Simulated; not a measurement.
**Formation energy and levels of the hydrogen interstitial H_i (bond centre, by F) in YF3 (Pnma)**

Wanted: the transition levels of a hydrogen interstitial in YF3 (Pnma), from a cell of 64 host atoms with 1 H put in.

Method: place-levels on r2SCAN runs: charge-transition levels and formation energies with image-charge correction and potential alignment at the atomic sites.

## Step 1: Set-up

The cell holds 65 atoms: 16 Y, 48 F and 1 H. Its edges and angles: a = 9.367 Å, b = 9.367 Å, c = 8.755 Å, α = 90.0°, β = 90.0°, γ = 85.8°. It derives from YF3 (space group Pnma). Nearest the centre at fractional (0.402, 0.348, 0.662): H65 at 0.00 Å, F51 at 1.15 Å, Y37 at 1.15 Å, F58 at 2.28 Å, F41 at 2.28 Å, F47 at 2.30 Å, F63 at 2.30 Å, F56 at 2.72 Å.

Known beforehand: the electronic dielectric constant, (2.81, 2.74, 2.67), and the static one, (10.69, 10.35, 16.22), computed on the host (DFPT, PBEsol).

The cell's shortest repeat is 8.8 Å.

## Step 2: Charge states

Levels follow from differences of total energies between charge states, each relaxed by itself.

Random displacements of about 0.05 Å break the site symmetry at the start, so that the relaxation can reach a distorted minimum if there is one. Forces are taken at the zone centre alone. The cell holds 1 electron more than the neutral one, with a uniform background that keeps it neutral on the whole.

One of the inputs; charge, spin and start change from state to state.

The input, qm1.relax/input.yaml:

```yaml
crystal:
  lattice:
    - [6.37501595, 6.86314393, 0.0]
    - [-6.37501595, 6.86314393, 0.0]
    - [0.0, 0.0, 8.75472321]
  atoms:
    - { symbol: "Y", position: [0.19056801, 0.55943199, 0.46906207] }
    - { symbol: "Y", position: [0.69056801, 0.05943199, 0.46906207] }
    - { symbol: "Y", position: [0.05943199, 0.19056801, 0.21906207] }
    - { symbol: "Y", position: [0.55943199, 0.69056801, 0.21906207] }
    - { symbol: "Y", position: [0.44056801, 0.30943199, 0.28093793] }
    - { symbol: "Y", position: [0.94056801, 0.80943199, 0.28093793] }
    - { symbol: "Y", position: [0.30943199, 0.94056801, 0.03093793] }
    - { symbol: "Y", position: [0.80943199, 0.44056801, 0.03093793] }
    - { symbol: F, position: [0.30105187, 0.13576793, 0.1897526] }
    - { symbol: F, position: [0.80105187, 0.63576793, 0.1897526] }
    - { symbol: F, position: [0.44894813, 0.11423207, 0.4397526] }
    - { symbol: F, position: [0.94894813, 0.61423207, 0.4397526] }
    - { symbol: F, position: [0.36423207, 0.69894813, 0.0602474] }
    - { symbol: F, position: [0.86423207, 0.19894813, 0.0602474] }
    - { symbol: F, position: [0.38576793, 0.55105187, 0.3102474] }
    - { symbol: F, position: [0.88576793, 0.05105187, 0.3102474] }
    - { symbol: F, position: [0.38629939, 0.86370061, 0.29414956] }
    - { symbol: F, position: [0.88629939, 0.36370061, 0.29414956] }
    - { symbol: F, position: [0.36370061, 0.38629939, 0.04414956] }
    - { symbol: F, position: [0.86370061, 0.88629939, 0.04414956] }
    - { symbol: F, position: [0.13629939, 0.11370061, 0.45585044] }
    - { symbol: F, position: [0.63629939, 0.61370061, 0.45585044] }
    - { symbol: F, position: [0.11370061, 0.63629939, 0.20585044] }
    - { symbol: F, position: [0.61370061, 0.13629939, 0.20585044] }
    - { symbol: F, position: [0.11423207, 0.94894813, 0.1897526] }
    - { symbol: F, position: [0.61423207, 0.44894813, 0.1897526] }
    - { symbol: F, position: [0.13576793, 0.80105187, 0.4397526] }
    - { symbol: F, position: [0.63576793, 0.30105187, 0.4397526] }
    - { symbol: F, position: [0.05105187, 0.38576793, 0.0602474] }
    - { symbol: F, position: [0.55105187, 0.88576793, 0.0602474] }
    - { symbol: F, position: [0.19894813, 0.36423207, 0.3102474] }
    - { symbol: F, position: [0.69894813, 0.86423207, 0.3102474] }
    - { symbol: "Y", position: [0.19056801, 0.55943199, 0.96906207] }
    - { symbol: "Y", position: [0.69056801, 0.05943199, 0.96906207] }
    - { symbol: "Y", position: [0.05943199, 0.19056801, 0.71906207] }
    - { symbol: "Y", position: [0.55943199, 0.69056801, 0.71906207] }
    - { symbol: "Y", position: [0.44056801, 0.30943199, 0.78093793] }
    - { symbol: "Y", position: [0.94056801, 0.80943199, 0.78093793] }
    - { symbol: "Y", position: [0.30943199, 0.94056801, 0.53093793] }
    - { symbol: "Y", position: [0.80943199, 0.44056801, 0.53093793] }
    - { symbol: F, position: [0.30105187, 0.13576793, 0.6897526] }
    - { symbol: F, position: [0.80105187, 0.63576793, 0.6897526] }
    - { symbol: F, position: [0.44894813, 0.11423207, 0.9397526] }
    - { symbol: F, position: [0.94894813, 0.61423207, 0.9397526] }
    - { symbol: F, position: [0.36423207, 0.69894813, 0.5602474] }
    - { symbol: F, position: [0.86423207, 0.19894813, 0.5602474] }
    - { symbol: F, position: [0.38576793, 0.55105187, 0.8102474] }
    - { symbol: F, position: [0.88576793, 0.05105187, 0.8102474] }
    - { symbol: F, position: [0.38629939, 0.86370061, 0.79414956] }
    - { symbol: F, position: [0.88629939, 0.36370061, 0.79414956] }
    - { symbol: F, position: [0.36370061, 0.38629939, 0.54414956] }
    - { symbol: F, position: [0.86370061, 0.88629939, 0.54414956] }
    - { symbol: F, position: [0.13629939, 0.11370061, 0.95585044] }
    - { symbol: F, position: [0.63629939, 0.61370061, 0.95585044] }
    - { symbol: F, position: [0.11370061, 0.63629939, 0.70585044] }
    - { symbol: F, position: [0.61370061, 0.13629939, 0.70585044] }
    - { symbol: F, position: [0.11423207, 0.94894813, 0.6897526] }
    - { symbol: F, position: [0.61423207, 0.44894813, 0.6897526] }
    - { symbol: F, position: [0.13576793, 0.80105187, 0.9397526] }
    - { symbol: F, position: [0.63576793, 0.30105187, 0.9397526] }
    - { symbol: F, position: [0.05105187, 0.38576793, 0.5602474] }
    - { symbol: F, position: [0.55105187, 0.88576793, 0.5602474] }
    - { symbol: F, position: [0.19894813, 0.36423207, 0.8102474] }
    - { symbol: F, position: [0.69894813, 0.86423207, 0.8102474] }
    - { symbol: H, position: [0.402248, 0.347752, 0.66232] }
  host:
    repeats: [1, 1, 2]
    atoms:
      - { symbol: "Y", position: [0.19056801, 0.55943199, 0.93812415] }
      - { symbol: "Y", position: [0.69056801, 0.05943199, 0.93812415] }
      # ... 30 more atoms of the perfect host
total_charge: -1
basis:
  ecutwfc: 500
  xc_grid: 2
hamiltonian:
  xc: r2scan
kpoints:
  mp_grid: { grid: [1, 1, 1] }
scf:
  occupations: { method: fixed }
  max_iter: 60
output:
  forces: true
  charged_corrections:
    epsilon: [2.81, 2.74, 2.67]
    static_epsilon: [10.69, 10.35, 16.22]
    defect_position: [0.402248, 0.347752, 0.66232]
relax:
  f_tol: 0.02
  max_steps: 80
  random_displacement: { amplitude: 0.05, seed: 4105 }
checkpoint:
  write: "../qm1.relax.run"
  compress: false
  write_wavefunctions: true
  write_every: 100000
```

Command:

```sh
> dft run input.yaml --threads 4 --pin off --max-ram 6594MiB --backend cpu --events-out ev --progress --plain --runs-dir out
```

The run of this state that the levels use, under r2SCAN:

The input, qm1.point/input.yaml:

```yaml
crystal:
  checkpoint: "../qm1.relax.run"
  host: checkpoint
total_charge: -1
basis:
  ecutwfc: 500
  xc_grid: 2
hamiltonian:
  xc: r2scan
kpoints:
  mp_grid: { grid: [1, 1, 1] }
scf:
  occupations: { method: fixed }
  max_iter: 60
output:
  forces: true
  eigenvalues: true
  charged_corrections:
    epsilon: [2.81, 2.74, 2.67]
    static_epsilon: [10.69, 10.35, 16.22]
    defect_position: [0.402248, 0.347752, 0.66232]
  eigenstates: { localisation: true }
  populations: true
  band_densities: [{ bands: [v1, v1] }, { bands: [c1, c1] }]
  write_density: true
  write_potential: true
  volumetric_format: npy
  elf: true
checkpoint:
  read: "../qm1.relax.run"
  write: "../qm1.point.run"
  compress: false
  write_wavefunctions: false
  write_every: 100000
```

Relaxations under r2SCAN at the zone centre alone; times on 4 threads of Arm Neoverse V2, shared host:

```tsv
charge	moment (μB)	occupations	outcome	steps	largest displacement against the far atoms (Å)	time
−1	0	fixed	converged	15	1.78	1.9 min
0	1	fixed	converged	13	1.54	3.8 min
+1	0	fixed	converged	14	1.39	1.9 min
```

Single points under r2SCAN at the zone centre alone; times on 4 threads of Arm Neoverse V2, shared host:

```tsv
charge	moment (μB)	occupations	outcome	time
−1	0	fixed	converged	6.9 s
0	1	fixed	converged	24 s
+1	0	fixed	converged	7 s
```

Distances (Å) from H65 to the nearest atoms after relaxation with r2SCAN:

```tsv
charge	moment (μB)	1.	2.	3.	4.	5.	6.
−1	0	Y 1.96	Y 2.11	F 2.12	F 2.12	F 2.13	F 2.23
0	1	F 1.89	F 1.90	F 1.95	F 2.01	Y 2.09	F 2.44
+1	0	F 1.06	F 1.27	F 2.16	Y 2.43	F 2.48	F 2.49
```

## Step 3: Placing the levels, r2SCAN

A charged cell interacts with its images and the background, and its potential has another zero than the host's. place-levels removes the first by a point-charge model, screened by the static dielectric constant since the ions have relaxed around the charge, and the second by comparing potentials at atoms far from the defect.

The host is a run of the defect-free crystal in the same cutoffs, grids and k-points, so that basis and sampling errors cancel in part in the differences. The host is run in a cell of 32 atoms on a matching mesh. Its band edges are searched through the zone by a band path, so the gap is smaller than, or equal to, that on the mesh. Chemical potentials are energies per atom of H (H2 molecule), run with the same functional and cutoff.

The input, levels.point.yaml:

```yaml
host:
  run: host.point.run
states: [qm1.point.run, q0_M1.point.run, qp1.point.run]
geometry_from:
  qm1.point.run: qm1.relax.run
  q0_M1.point.run: q0_M1.relax.run
  qp1.point.run: qp1.relax.run
  host.point.run: host.relax.run
chemical_potentials:
  H:
    energy: -15.945667
    dataset: "<sha256 of the dataset>"
```

Command:

```sh
> dft place-levels levels.point.yaml -- --threads 4 --pin off --max-ram 6594MiB
```

Numbers of over 12 decimals in the logs are rounded to 6 here.

Output:

```text
[... repeated set-up lines and file paths are left out, and long positions are rounded to six places ...]
(+1/0) 6.258 eV above the valence edge, 2.415 eV under the conduction edge; not on the lower envelope
(0/-1) 4.587 eV above the valence edge, 4.085 eV under the conduction edge; not on the lower envelope
(+1/-1) 5.423 eV above the valence edge, 3.250 eV under the conduction edge: charges between them are lowest nowhere
formation energy of charge +1: -2.907 eV with the Fermi level at the valence edge
formation energy of charge 0: +3.351 eV with the Fermi level at the valence edge
formation energy of charge -1: +7.939 eV with the Fermi level at the valence edge
  edges by r2scan, gap 8.673 eV; the host is sampled to repeats of 8.75 Å
  the defect's cells are sampled to repeats of 8.75 Å, like sampling
  charge +1: -100795.9425 eV with its correction of +0.200 eV, at epsilon [10.69, 10.35, 16.22], aligned at sites: +0.0213 eV, mean over 35 atomic sites at or beyond 4.38 Å from the defect at [0.4022, 0.3478, 0.6623], with +0.000000 for the charge's moments [...]
  charge 0: +0.000 eV for its dipole among its images, +0.035 omitted
  charge -1: -100775.2188 eV with its correction of +0.111 eV, at epsilon [10.69, 10.35, 16.22], aligned at sites: +0.0682 eV, mean over 35 atomic sites at or beyond 4.38 Å from the defect at [0.4022, 0.3478, 0.6623], with +0.000000 for the charge's moments [...]
  of states[2] (qp1.point.run): how wide its charge is, is not read beside other atoms or cores, and a band state would take no correction. [...]
  of states[1] (q0_M1.point.run): its only k-point is the zone centre, where a defect's energies can be off by tenths of an eV or more: see "From the zone centre to a mesh" in the quickstart; [...]
  of states[0] (qm1.point.run): how wide its charge is, is not read beside other atoms or cores, and a band state would take no correction. [...]
```

Wall time 0.17 s (4 threads of Arm Neoverse V2, shared host).

Under r2SCAN the gap is 8.67 eV, (+1/0) 6.26, (0/−1) 4.59 eV; the steps are inverted, so the lowest state changes at (+1/−1) 5.42 eV.

Levels between the charges placed, in eV above the valence top:

```tsv
	gap (eV)	(+1/0)	(0/−1)
r2SCAN	8.67	6.26	4.59
```

Corrections by state:

```tsv
charge	moment (μB)	image terms and alignment (eV)	band filling (eV)	ε used	over the lowest of its charge, as the program ranks them, band filling apart (eV)
+1	0.0	0.200	-	principal values (10.35, 10.69, 16.22)	0.000
0	1.0	0.000	-	-	0.000
−1	0.0	0.111	-	principal values (10.35, 10.69, 16.22)	0.000
```

From the program's caveats on the states, each cut to its opening words:

- charge +1, −1: how wide its charge is, is not read beside other atoms or cores, and a band state would take no correction
- charge +1, 0 (1 μB), −1: its only k-point is the zone centre, where a defect's energies can be off by tenths of an eV or more
- charge 0 (1 μB): its displacements don't fall off away from the defect: farther atoms stand 0.016 Å off the host's places
- charge 0 (1 μB): flagged: stability check not made
- charge −1: its displacements don't fall off away from the defect: farther atoms stand 0.07 Å off the host's places

Chemical potentials of the elements' reference phases, run alike. Formation energies (elemental references), with the Fermi level at the valence top and at the conduction bottom (gap 8.67 eV):

```tsv
charge	at valence top (eV)	at conduction bottom (eV)	correction included (eV)
+1	-2.91	5.77	0.20
0	3.35	3.35	0.00
−1	7.94	-0.73	0.11
```

| Fermi level (eV) | lowest formation energy (eV) |
| --- | --- |
| 0.00 | -2.91 |
| 0.79 | -2.12 |
| 1.58 | -1.33 |
| 2.36 | -0.54 |
| 3.15 | 0.24 |
| 3.94 | 1.03 |
| 4.73 | 1.83 |
| 5.52 | 2.42 |
| 6.31 | 1.63 |
| 7.10 | 0.84 |
| 7.89 | 0.05 |
| 8.67 | -0.73 |

## Step 4: Levels against the band edges, PBEsol

PBEsol on the same structure is run to see how far the result rests on the functional, though not on the errors that semilocal functionals share.

qm1.pbesol/input.yaml, as its differences from qm1.point/input.yaml of step 2:

```diff
@@ -5,6 +5,6 @@
 basis:
-  ecutwfc: 500
+  ecutwfc: 420
   xc_grid: 2
 hamiltonian:
-  xc: r2scan
+  xc: pbesol
 kpoints:
@@ -12,3 +12,3 @@
 scf:
-  occupations: { method: fixed }
+  occupations: { method: fermi_dirac, width: 0.01 }
   max_iter: 60
@@ -27,6 +27,4 @@
   volumetric_format: npy
-  elf: true
 checkpoint:
-  read: "../qm1.relax.run"
-  write: "../qm1.point.run"
+  write: "../qm1.pbesol.run"
   compress: false
```

Run time: 8.5 s. Hardware: 4 threads; peak memory 1 GiB; 31 s of CPU time.

The input, levels.pbesol.yaml:

```yaml
host:
  run: host.pbesol.run
states: [qm1.pbesol.run, q0_M1.pbesol.run, qp1.pbesol.run]
geometry_from:
  qm1.pbesol.run: qm1.relax.run
  q0_M1.pbesol.run: q0_M1.relax.run
  qp1.pbesol.run: qp1.relax.run
  host.pbesol.run: host.relax.run
chemical_potentials:
  H:
    energy: -15.609288
    dataset: "<sha256 of the dataset>"
```

Command:

```sh
> dft place-levels levels.pbesol.yaml -- --threads 4 --pin off --max-ram 6594MiB
```

Output:

```text
[...]
formation energy of charge +1: -2.815 eV with the Fermi level at the valence edge
formation energy of charge 0: +3.143 eV with the Fermi level at the valence edge
formation energy of charge -1: +7.182 eV with the Fermi level at the valence edge
  edges by pbesol, gap 7.815 eV; the host is sampled to repeats of 8.75 Å
[... the lines on each state left out ...]
```

Run time: 0.17 s. Hardware: 4 threads.

Under PBEsol the gap is 7.82 eV, (+1/0) 5.96, (0/−1) 4.04 eV; the steps are inverted, so the lowest state changes at (+1/−1) 5.00 eV; the stage before (r2SCAN) gave a gap of 8.67 eV and levels within 0.55 eV of these.

## Step 5: place-levels, LDA

LDA on the same structure is run to see how far the result rests on the functional, though not on the errors that semilocal functionals share.

The input, qm1.lda/input.yaml:

```yaml
crystal:
  checkpoint: "../qm1.relax.run"
  host: checkpoint
total_charge: -1
basis:
  ecutwfc: 420
  xc_grid: 2
hamiltonian:
  xc: lda
kpoints:
  mp_grid: { grid: [1, 1, 1] }
scf:
  occupations: { method: fermi_dirac, width: 0.01 }
  max_iter: 60
output:
  forces: true
  eigenvalues: true
  charged_corrections:
    epsilon: [2.81, 2.74, 2.67]
    static_epsilon: [10.69, 10.35, 16.22]
    defect_position: [0.402248, 0.347752, 0.66232]
checkpoint:
  write: "../qm1.lda.run"
  compress: false
  write_wavefunctions: false
  write_every: 100000
```

Wall time 6.6 s (4 threads); peak memory 0.94 GiB; 24 s of CPU time.

The input, levels.lda.yaml:

```yaml
host:
  run: host.lda.run
states: [qm1.lda.run, q0_M1.lda.run, qp1.lda.run]
geometry_from:
  qm1.lda.run: qm1.relax.run
  q0_M1.lda.run: q0_M1.relax.run
  qp1.lda.run: qp1.relax.run
  host.lda.run: host.relax.run
chemical_potentials:
  H:
    energy: -15.478237
    dataset: "<sha256 of the dataset>"
```

Command:

```sh
> dft place-levels levels.lda.yaml -- --threads 4 --pin off --max-ram 6594MiB
```

Output:

```text
[...]
formation energy of charge +1: -3.170 eV with the Fermi level at the valence edge
formation energy of charge 0: +2.939 eV with the Fermi level at the valence edge
formation energy of charge -1: +6.994 eV with the Fermi level at the valence edge
  edges by lda, gap 7.702 eV; the host is sampled to repeats of 8.75 Å
[... the lines on each state left out ...]
```

It took 0.16 s on 4 threads.

Under LDA the gap is 7.70 eV, (+1/0) 6.11, (0/−1) 4.05 eV; the steps are inverted, so the lowest state changes at (+1/−1) 5.08 eV; the stage before (PBEsol) gave a gap of 7.82 eV and levels within 0.15 eV of these.

## Step 6: A changed set-up

In this try the input is made faulty on purpose, to show what that does.

Another version of the file is tried.

levels.try1.yaml is levels.point.yaml with these lines changed:

```diff
-  run: host.point.run
+  run: qm1.point.run
```

Command:

```sh
> dft place-levels levels.try1.yaml -- --threads 4 --pin off --max-ram 6594MiB
```

Output:

```text
Error: geometry_from (host.point.run): no state or end of a change is of that run, nor, for geometry_from, the host
```

Elapsed: 0.01 s, on 4 threads of Arm Neoverse V2, shared host.

The change: a defect cell named as host.

No levels were formed: the file was rejected.

## Step 7: Cost and result

Levels between neighbouring charges, in eV above each run's own valence top:

```tsv
	gap (eV)	(+1/0)	(0/−1)	CPU time a state at this stage (restarts are quicker than cold starts)
r2SCAN, zone centre alone	8.67	6.26	4.59	47 s
PBEsol on r2SCAN structures, zone centre alone	7.82	5.96	4.04	48 s
LDA on r2SCAN structures, zone centre alone	7.70	6.11	4.05	34 s
```

## Step 8: What came out

| Item | Value |
| --- | --- |
| gap of the host | 8.67 eV (r2SCAN) |
| level (plus 1/0) | 6.26 eV above the valence top, not a change between lowest states |
| level (0/minus 1) | 4.59 eV above the valence top, not a change between lowest states |
| level (plus 1/minus 1) | 5.42 eV above the valence top |
| lowest of the charges placed, just above the valence top (0.02 eV) | +1 |
| lowest of the charges placed, just below the conduction bottom (0.02 eV) | −1 |
| lowest formation energy at mid-gap of the charges run, elemental references | 1.43 eV |

What this shows: Of the charges placed (−1, 0 and +1), the lowest changes at 5.42 eV (+1/−1) above the valence top, in a gap of 8.67 eV. (+1/−1) passes over charge 0, which lies 0.84 eV above the two there; a lower structure or spin state of it, if missed, would change that. Charges above +1 and below −1 were not placed, so these runs say nothing of levels that involve them. States placed: +1 at 0 μB; 0 at 1 μB; −1 at 0 μB. Other spin states or structures, where not listed, weren't placed. At charge −1, 0 and +1 the atom put in ends up to 1.7 Å from its starting place, so the name tells the start alone and the levels can join different sites. H is taken at its element; compounds, which aren't counted here, bound the chemical potentials and would shift these formation energies. What this leaves open: sampling at the zone centre alone can move energies of charged and open-shell states by tenths of an eV or more in cells of this size; the images are only 8.8 Å apart; r2SCAN makes the gap too small and tends to spread out bound carriers; where a gas molecule sets a chemical potential or the host's formation energy, its binding is uncorrected.

[Logs are printed without paths, hosts, clocks, repeated set-up lines and the standing remarks that a program may print on its own settings, such as how far it seeks lower states.]

[Hosts, paths, dates, database ids (printed as entryN), source tags and the programs' standing remarks are cut or masked in the printed files.]

[Where a table of states has a column of steps, it counts the stored structures, which are thinned; the runs took as many ionic steps or more.]

[A defect's name tells the site on which it was built; relaxed atoms can leave that site.]

[For some hosts the program warned that the k-mesh of the response run may be too coarse for force constants and the static dielectric constant; such warnings are not shown here.]
